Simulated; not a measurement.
# Optical spectrum of KTaO3, level by level

How far do the settings move the optical read-outs of KTaO3?

Calculated with an electronic-structure code; DFT, PBE, plane-wave PAW, default files, scalar-relativistic, independent-particle optical response without local fields.

In doubt: masses and optical values from hybrid runs of this build are listed as unsure, which bears on optical spectra.

## Step 1: The structure

Symmetry: Pm-3m, No. 221, cubic system. The conventional cell has a = 3.988 Å, b = 3.988 Å, c = 3.988 Å, α = 90.00°, β = 90.00°, γ = 90.00°. Nearest to Ta lie 6 O at 1.99 Å. Nearest to K lie 12 O at 2.82 Å. Nearest to O lie 2 Ta at 1.99 Å and 4 K at 2.82 Å. Farther neighbours and most contacts between anions are not listed.

## Step 2: Spectrum

With the density converged, the vertical transitions are summed over the zone.

input.yaml reads:

```yaml
crystal:
  lattice:
    - [3.9883, 0.0, 0.0]
    - [0.0, 3.9883, 0.0]
    - [0.0, 0.0, 3.9883]
  atoms:
    - { symbol: Ta, position: [0.0, 0.0, 0.0] }
    - { symbol: K, position: [0.5, 0.5, 0.5] }
    - { symbol: O, position: [0.0, 0.0, 0.5] }
    - { symbol: O, position: [0.0, 0.5, 0.0] }
    - { symbol: O, position: [0.5, 0.0, 0.0] }
kpoints:
  mp_grid: { grid: [6, 6, 6] }
scf:
  occupations: { method: fixed }
hamiltonian:
  xc: pbe
  pseudopotentials: { kind: paw }
output:
  optics:
    e_range: [0, 20]
    de: 0.05
    sigma: 0.1
    nscf_kmesh: { grid: [6, 6, 6] }
    bands: { spectra_wanted_up_to: 20 }
```

Launch:

```bash
dft run input.yaml --threads 4 --pin off --max-ram 8192MiB --backend cpu --events-out ev --progress --plain --runs-dir out
```

Numbers of over 12 decimals in the logs are rounded to 6 here.

What it wrote:

```text
[...]
Crystal: 5 atoms, lattice volume = 63.440 Å³
Basis set: ecut = 420 eV, 1237 PW (Γ)
Bands: 25, of which v1, the nominal top of the filled ones, is band 20 counted from 1 (19 counted from 0)
[...]
Space group: Pm-3m (ITA 221), of the structure as read, at distance tolerance 4.0e-5 Å
k-points: 20 of 216
[...]
preconditioner: auto → Resta (q_TF=auto, 2.526 Å⁻¹)  ε∞=4.7  [insulator: Δε(μ)=2.213 eV  Ē_g=13.247 eV  n_scr=18 (ndim 8)  ℏωp=25.5 eV  f_vac=0.012  ε∞_Penn≈4.7]
[...]
SCF 1 converged in 8 iterations: F = -13178.201155 eV  dr2 = 4.49e-13
[...]
SCF converged after 8 iterations
Free energy (F): -13178.201155 eV
[...]
Fermi energy:    8.789519 eV
[...]
(head of the table of spectra)
# eps_inf(xx yy zz) = 5.460832 5.460832 5.460832
# eps_inf_bands = all
# eps_inf_summed_bands(xx yy zz) = 5.396491 5.396491 5.396491
# eps_inf_completed(xx yy zz) = 5.460832 5.460832 5.460832
# k_sum = mesh_cells
# eps2_relative_error = 0.0020
# eps_inf_relative_error = 0.0040
# f_sum_n_eff(xx yy zz) = 28.159726 28.159726 28.159726 of n_electrons = 40.000000
# f_sum_n_eff_momentum_only(xx yy zz) = 25.968995 25.968995 25.968995
# n_bands = 54
# n_bands_set_by = photon_energy
# valid_up_to_ev = 30.185553
# evaluated_top_ev = 102.200000
# all_electron_strengths = true
# band_completion = completed
# lanczos_steps = 6
# wanted_up_to_ev = 20.000000
# change_inside_cells = 0.0011 (estimated)
```

Wall time 6.5 s (4 threads of Intel Xeon Platinum 8488C (Sapphire Rapids), shared host); peak memory 0.78 GiB.

Read-outs, printed or worked out from the files:

- electronic dielectric constant ε∞, mean over x, y and z (by symmetry where fewer were run): 5.461
- absorption onset, first axis (α over 10⁴ cm⁻¹, or the direct gap if that lies higher): 2.832 eV
- main peak of Im epsilon, first axis: 6.103 eV
- centre of weight of the strongest loss peak in the window: 6.725 eV
- photocurrent from vertical transitions in a film 500 nm thick on a perfect mirror (two passes), AM1.5G, no front reflection, all carriers collected: 2.773 mA/cm²
- least direct gap on the mesh: 2.832 eV
- bands summed: 54
- spectra valid up to: 30.19 eV
- program's estimate of the k-sum error in Im epsilon: 0.2 %
- electrons in the f-sum: 28.16

Im ε, any direction against photon energy; read off at these points:

| photon energy (eV) | Im ε, any direction |
| --- | --- |
| 2.0 | 0 |
| 3.0 | 1.19 |
| 4.0 | 4.86 |
| 5.0 | 5.47 |
| 6.0 | 6.57 |
| 7.0 | 0.254 |
| 8.0 | 2.33 |
| 9.0 | 3.70 |
| 9.4 | 5.83 |
| 10.0 | 5.13 |
| 11.0 | 2.59 |
| 12.0 | 2.15 |
| 13.0 | 2.18 |
| 13.3 | 2.57 |
| 14.0 | 1.82 |
| 15.0 | 1.13 |
| 16.0 | 1.13 |
| 16.6 | 1.72 |
| 17.0 | 1.32 |
| 18.0 | 1.16 |
| 19.0 | 1.13 |
| 20.0 | 2.17 |

The most distinct maxima of the Im ε, any direction lie at 6.10 and 9.35 eV, the highest at 6.1 eV. 

## Step 3: Base functional on a coarse mesh, 5×5×5

To tell the functional's effect from that of the sum over k, the base functional is repeated as a sum at the points of a coarse mesh.

input.yaml, the sections that differ from step 2:

```yaml
kpoints:
  mp_grid: { grid: [4, 4, 4] }
scf:
  occupations: { method: fixed }
  n_extra_bands: 18
output:
  optics:
    e_range: [0, 12]
    de: 0.05
    sigma: 0.2
    nscf_kmesh: { grid: [5, 5, 5] }
    kdotp_interpolation: "off"
    bands: scf
# crystal, hamiltonian: as in step 2
```

What it wrote:

```text
[...]
Crystal: 5 atoms, lattice volume = 63.440 Å³
Basis set: ecut = 420 eV, 1237 PW (Γ)
Bands: 38, of which v1, the nominal top of the filled ones, is band 20 counted from 1 (19 counted from 0)
[...]
k-points: 10 of 64
[...]
SCF 1 converged in 8 iterations: F = -13178.177820 eV  dr2 = 3.91e-12
[...]
SCF converged after 8 iterations
Free energy (F): -13178.177820 eV
[...]
Fermi energy:    8.795633 eV
[...]
(head of the table of spectra)
# eps_inf(xx yy zz) = 5.441536 5.441536 5.441536
# eps_inf_bands = summed_by_request
# eps_inf_summed_bands(xx yy zz) = 5.441536 5.441536 5.441536
# k_sum = mesh_points (output.optics.kdotp_interpolation: off)
# eps_inf_relative_error = 0.0609
# f_sum_n_eff(xx yy zz) = 23.222675 23.222675 23.222675 of n_electrons = 40.000000
# f_sum_n_eff_momentum_only(xx yy zz) = 22.090851 22.090851 22.090851
# n_bands = 38
# valid_up_to_ev = 16.542680
# evaluated_top_ev = 90.050000
# all_electron_strengths = true
```

Elapsed: 1.5 s, on 4 threads; peak memory 0.37 GiB.

This step gave:

* electronic dielectric constant ε∞, mean over x, y and z (by symmetry where fewer were run): 5.442
* centre of weight of the strongest loss peak in the window: 6.734 eV
* least direct gap on the mesh: 2.816 eV
* bands summed: 38
* spectra valid up to: 16.54 eV
* electrons in the f-sum: 23.22

The sum runs over mesh points 0.32 Å⁻¹ apart with no interpolation, so peaks are partly noise of the mesh and static values carry its error.

The runs together. Im ε against photon energy; read off at these points:

| photon energy (eV) | base run | base functional on a coarse mesh, 5×5×5 |
| --- | --- | --- |
| 2.00 | 0 | 0 |
| 2.50 | 0 | 0.0852 |
| 3.00 | 1.19 | 6.34 |
| 3.50 | 4.67 | 0.730 |
| 4.00 | 4.86 | 0.786 |
| 4.50 | 5.05 | 8.66 |
| 4.70 | 5.38 | 16.0 |
| 5.00 | 5.47 | 7.50 |
| 5.50 | 5.48 | 0.804 |
| 6.00 | 6.57 | 8.23 |
| 6.10 | 7.10 | 7.41 |
| 6.50 | 1.94 | 2.43 |
| 7.00 | 0.254 | 0.206 |
| 7.50 | 0.793 | 2.90 |
| 8.00 | 2.33 | 1.40 |
| 8.50 | 2.60 | 3.62 |
| 9.00 | 3.70 | 3.93 |
| 9.35 | 5.89 | 5.72 |
| 9.50 | 5.50 | 3.53 |
| 10.00 | 5.13 | 2.97 |
| 10.50 | 3.51 | 3.29 |
| 11.00 | 2.59 | 1.77 |
| 11.50 | 2.18 | 2.24 |
| 12.00 | 2.15 | 3.22 |
| 12.50 | 2.05 | - |
| 13.00 | 2.18 | - |
| 13.30 | 2.57 | - |
| 13.50 | 2.21 | - |
| 14.00 | 1.82 | - |
| 14.50 | 1.24 | - |
| 15.00 | 1.13 | - |
| 15.50 | 1.30 | - |
| 16.00 | 1.13 | - |
| 16.50 | 1.59 | - |
| 16.60 | 1.72 | - |
| 17.00 | 1.32 | - |
| 17.50 | 1.35 | - |
| 18.00 | 1.16 | - |
| 18.50 | 1.16 | - |
| 19.00 | 1.13 | - |
| 19.50 | 1.59 | - |
| 20.00 | 2.17 | - |

ε∞ goes from 5.46 to 5.44, the least direct gap goes from 2.83 to 2.82 eV and the centre of weight of the strongest loss peak hardly moves (6.725 to 6.734 eV), in 23 % of the base run's time. The lines are 0.2 eV wide here and 0.1 eV there, which moves peaks by itself. This run lacks the estimate for the higher bands; the summed bands alone gave 5.40 in the other.

## Step 4: Hybrid HSE06

With a share of exact exchange the empty bands move up; the electron-hole attraction is still left out at this level.

This step: DFT, HSE06, plane-wave PAW, default files, scalar-relativistic, independent-particle optical response without local fields.

input.yaml: that of step 3 with these lines changed.

```diff
@@ -17,3 +17,3 @@
 hamiltonian:
-  xc: pbe
+  xc: hse06
   pseudopotentials: { kind: paw }
@@ -25,3 +25,2 @@
     nscf_kmesh: { grid: [5, 5, 5] }
-    kdotp_interpolation: "off"
     bands: scf
```

What it wrote:

```text
[...]
Crystal: 5 atoms, lattice volume = 63.440 Å³
Basis set: ecut = 420 eV, 1237 PW (Γ)
Bands: 38, of which v1, the nominal top of the filled ones, is band 20 counted from 1 (19 counted from 0)
[...]
k-points: 10 of 64
[...]
SCF 4 converged in 4 iterations: F = -13179.097600 eV  dr2 = 1.18e-12
[...]
Free energy (F): -13179.097600 eV
[...]
Fermi energy:    7.704529 eV
[...]
(head of the table of spectra)
# eps_inf(xx yy zz) = 4.067049 4.067049 4.067049
# eps_inf_bands = summed_by_request
# eps_inf_summed_bands(xx yy zz) = 4.067049 4.067049 4.067049
# k_sum = mesh_points (a hybrid's exchange is known at the k-points alone)
# f_sum_n_eff(xx yy zz) = 25.672398 25.672398 25.672398 of n_electrons = 40.000000
# f_sum_n_eff_momentum_only(xx yy zz) = 19.626291 19.626291 19.626291
# n_bands = 38
# valid_up_to_ev = 15.126539
# evaluated_top_ev = 95.200000
# all_electron_strengths = true
```

It took 2.3 min on 4 threads; peak memory 1.2 GiB; 8.6 min of CPU time.

Numbers from this step:

```
electronic dielectric constant ε∞, mean over x, y and z (by symmetry where fewer were run) : 4.067
centre of weight of the strongest loss peak in the window                                  : 8.392 eV
least direct gap on the mesh                                                               : 4.223 eV
spectra valid up to                                                                        : 15.13 eV
electrons in the f-sum                                                                     : 25.67
```

The sum runs over mesh points 0.32 Å⁻¹ apart with no interpolation, so peaks are partly noise of the mesh and static values carry its error.

The Im ε has structure finer than the step of the table below, so its rows give means over 0.25 eV, whole bins alone (the curve runs from 0 to 12 eV). Peaks (eV: height): yardstick 3.100: 7.42, 4.700: 16.0, 5.950: 8.29, 8.700: 6.18, 9.250: 6.56; hybrid HSE06 4.550: 4.72, 6.200: 12.8, 7.600: 6.74, 9.150: 2.94, 10.400: 5.22, 11.000: 5.61.

The runs together. Table of Im ε by photon energy; means over each step:

| photon energy (eV) | yardstick | hybrid HSE06 |
| --- | --- | --- |
| 2.00 | 0 | 0 |
| 2.25 | 0.00161 | 0 |
| 2.50 | 0.150 | 0 |
| 2.75 | 1.87 | 0 |
| 3.00 | 6.06 | 0 |
| 3.25 | 5.53 | 0 |
| 3.50 | 1.08 | 1.6e-5 |
| 3.75 | 0.984 | 0.00738 |
| 4.00 | 0.823 | 0.282 |
| 4.25 | 1.28 | 1.97 |
| 4.50 | 8.82 | 4.32 |
| 4.75 | 14.4 | 2.76 |
| 5.00 | 7.54 | 0.483 |
| 5.25 | 1.83 | 0.808 |
| 5.50 | 1.09 | 0.491 |
| 5.75 | 5.21 | 1.12 |
| 6.00 | 7.91 | 6.85 |
| 6.25 | 5.60 | 11.7 |
| 6.50 | 2.49 | 6.87 |
| 6.75 | 0.573 | 2.04 |
| 7.00 | 0.258 | 0.430 |
| 7.25 | 0.993 | 2.07 |
| 7.50 | 2.75 | 5.72 |
| 7.75 | 2.43 | 6.09 |
| 8.00 | 1.49 | 4.51 |
| 8.25 | 2.76 | 1.73 |
| 8.50 | 3.96 | 0.349 |
| 8.75 | 5.62 | 0.476 |
| 9.00 | 4.37 | 2.02 |
| 9.25 | 6.10 | 2.40 |
| 9.50 | 3.76 | 1.03 |
| 9.75 | 3.13 | 1.77 |
| 10.00 | 3.06 | 2.85 |
| 10.25 | 3.14 | 3.76 |
| 10.50 | 3.21 | 3.99 |
| 10.75 | 2.47 | 2.80 |
| 11.00 | 1.76 | 5.16 |
| 11.25 | 1.49 | 3.52 |
| 11.50 | 2.12 | 3.06 |
| 11.75 | 1.86 | 2.65 |

Against “base functional on a coarse mesh, 5×5×5”: ε∞ goes from 5.44 to 4.07, the least direct gap goes from 2.82 to 4.22 eV and the centre of weight of the strongest loss peak goes from 6.73 to 8.39 eV, at 93 times that run's time.

## Step 5: Functional LDA

The cell stays as it is, so only the potential changes with the functional.

This step: DFT, LDA, plane-wave PAW, default files, scalar-relativistic, independent-particle optical response without local fields.

input.yaml: that of step 4 with these lines changed.

```diff
@@ -12,8 +12,7 @@
 kpoints:
-  mp_grid: { grid: [4, 4, 4] }
+  mp_grid: { grid: [6, 6, 6] }
 scf:
   occupations: { method: fixed }
-  n_extra_bands: 18
 hamiltonian:
-  xc: hse06
+  xc: lda
   pseudopotentials: { kind: paw }
@@ -21,6 +20,6 @@
   optics:
-    e_range: [0, 12]
+    e_range: [0, 20]
     de: 0.05
-    sigma: 0.2
-    nscf_kmesh: { grid: [5, 5, 5] }
-    bands: scf
+    sigma: 0.1
+    nscf_kmesh: { grid: [6, 6, 6] }
+    bands: { spectra_wanted_up_to: 20 }
```

What it wrote:

```text
[...]
Crystal: 5 atoms, lattice volume = 63.440 Å³
Basis set: ecut = 420 eV, 1237 PW (Γ)
Bands: 25, of which v1, the nominal top of the filled ones, is band 20 counted from 1 (19 counted from 0)
[...]
k-points: 20 of 216
[...]
SCF 1 converged in 9 iterations: F = -12850.992396 eV  dr2 = 2.22e-12
[...]
SCF converged after 9 iterations
Free energy (F): -12850.992396 eV
[...]
Fermi energy:    8.396833 eV
[...]
(head of the table of spectra)
# eps_inf(xx yy zz) = 5.691147 5.691147 5.691147
# eps_inf_bands = all
# eps_inf_summed_bands(xx yy zz) = 5.626848 5.626848 5.626848
# eps_inf_completed(xx yy zz) = 5.691147 5.691147 5.691147
# k_sum = mesh_cells
# eps2_relative_error = 0.0019
# eps_inf_relative_error = 0.0040
# f_sum_n_eff(xx yy zz) = 28.152786 28.152786 28.152786 of n_electrons = 40.000000
# f_sum_n_eff_momentum_only(xx yy zz) = 26.082672 26.082672 26.082672
# n_bands = 54
# n_bands_set_by = photon_energy
# valid_up_to_ev = 29.872095
# evaluated_top_ev = 101.850000
# all_electron_strengths = true
# band_completion = completed
# lanczos_steps = 6
# wanted_up_to_ev = 20.000000
# change_inside_cells = 0.0011 (estimated)
```

The job ended after 6.4 s (4 threads; peak memory 0.79 GiB).

This step gave:

| Property | Result |
| --- | --- |
| electronic dielectric constant ε∞, mean over x, y and z (by symmetry where fewer were run) | 5.691 |
| absorption onset, first axis (α over 10⁴ cm⁻¹, or the direct gap if that lies higher) | 2.688 eV |
| main peak of Im epsilon, first axis | 6.018 eV |
| centre of weight of the strongest loss peak in the window | 6.656 eV |
| photocurrent from vertical transitions in a film 500 nm thick on a perfect mirror (two passes), AM1.5G, no front reflection, all carriers collected | 3.960 mA/cm² |
| least direct gap on the mesh | 2.688 eV |
| bands summed | 54 |
| spectra valid up to | 29.87 eV |
| program's estimate of the k-sum error in Im epsilon | 0.19 % |
| electrons in the f-sum | 28.15 |

The runs together. The Im ε by photon energy; read off at these points:

| photon energy (eV) | base run | functional LDA |
| --- | --- | --- |
| 2.00 | 0 | 0 |
| 2.50 | 0 | 8.8e-4 |
| 3.00 | 1.19 | 2.55 |
| 3.50 | 4.67 | 4.90 |
| 4.00 | 4.86 | 4.99 |
| 4.50 | 5.05 | 5.35 |
| 5.00 | 5.47 | 5.59 |
| 5.50 | 5.48 | 5.67 |
| 6.00 | 6.57 | 7.21 |
| 6.10 | 7.10 | 6.73 |
| 6.50 | 1.94 | 1.39 |
| 7.00 | 0.254 | 0.265 |
| 7.50 | 0.793 | 0.894 |
| 8.00 | 2.33 | 2.41 |
| 8.50 | 2.60 | 2.70 |
| 9.00 | 3.70 | 4.22 |
| 9.35 | 5.89 | 6.12 |
| 9.50 | 5.50 | 5.78 |
| 10.00 | 5.13 | 4.96 |
| 10.50 | 3.51 | 3.04 |
| 11.00 | 2.59 | 2.71 |
| 11.50 | 2.18 | 2.14 |
| 12.00 | 2.15 | 2.38 |
| 12.50 | 2.05 | 2.09 |
| 13.00 | 2.18 | 2.47 |
| 13.30 | 2.57 | 2.51 |
| 13.50 | 2.21 | 2.13 |
| 14.00 | 1.82 | 1.69 |
| 14.50 | 1.24 | 1.46 |
| 15.00 | 1.13 | 1.34 |
| 15.50 | 1.30 | 1.28 |
| 16.00 | 1.13 | 1.14 |
| 16.50 | 1.59 | 1.55 |
| 16.60 | 1.72 | 1.40 |
| 17.00 | 1.32 | 1.26 |
| 17.50 | 1.35 | 1.25 |
| 18.00 | 1.16 | 1.12 |
| 18.50 | 1.16 | 1.20 |
| 19.00 | 1.13 | 1.50 |
| 19.50 | 1.59 | 1.93 |
| 20.00 | 2.17 | 2.78 |

ε∞ goes from 5.46 to 5.69, the least direct gap goes from 2.83 to 2.69 eV, the onset goes from 2.83 to 2.69 eV and the main peak goes from 6.10 to 6.02 eV, at about the same cost.

(Continued in part 2 of 2.)

[Logs are printed without paths, hosts, clocks, repeated set-up lines and the standing remarks that a program may print on its own settings, such as how far it seeks lower states.]

[Hosts, paths, dates, database ids (printed as entryN), source tags and the programs' standing remarks are cut or masked in the printed files.]
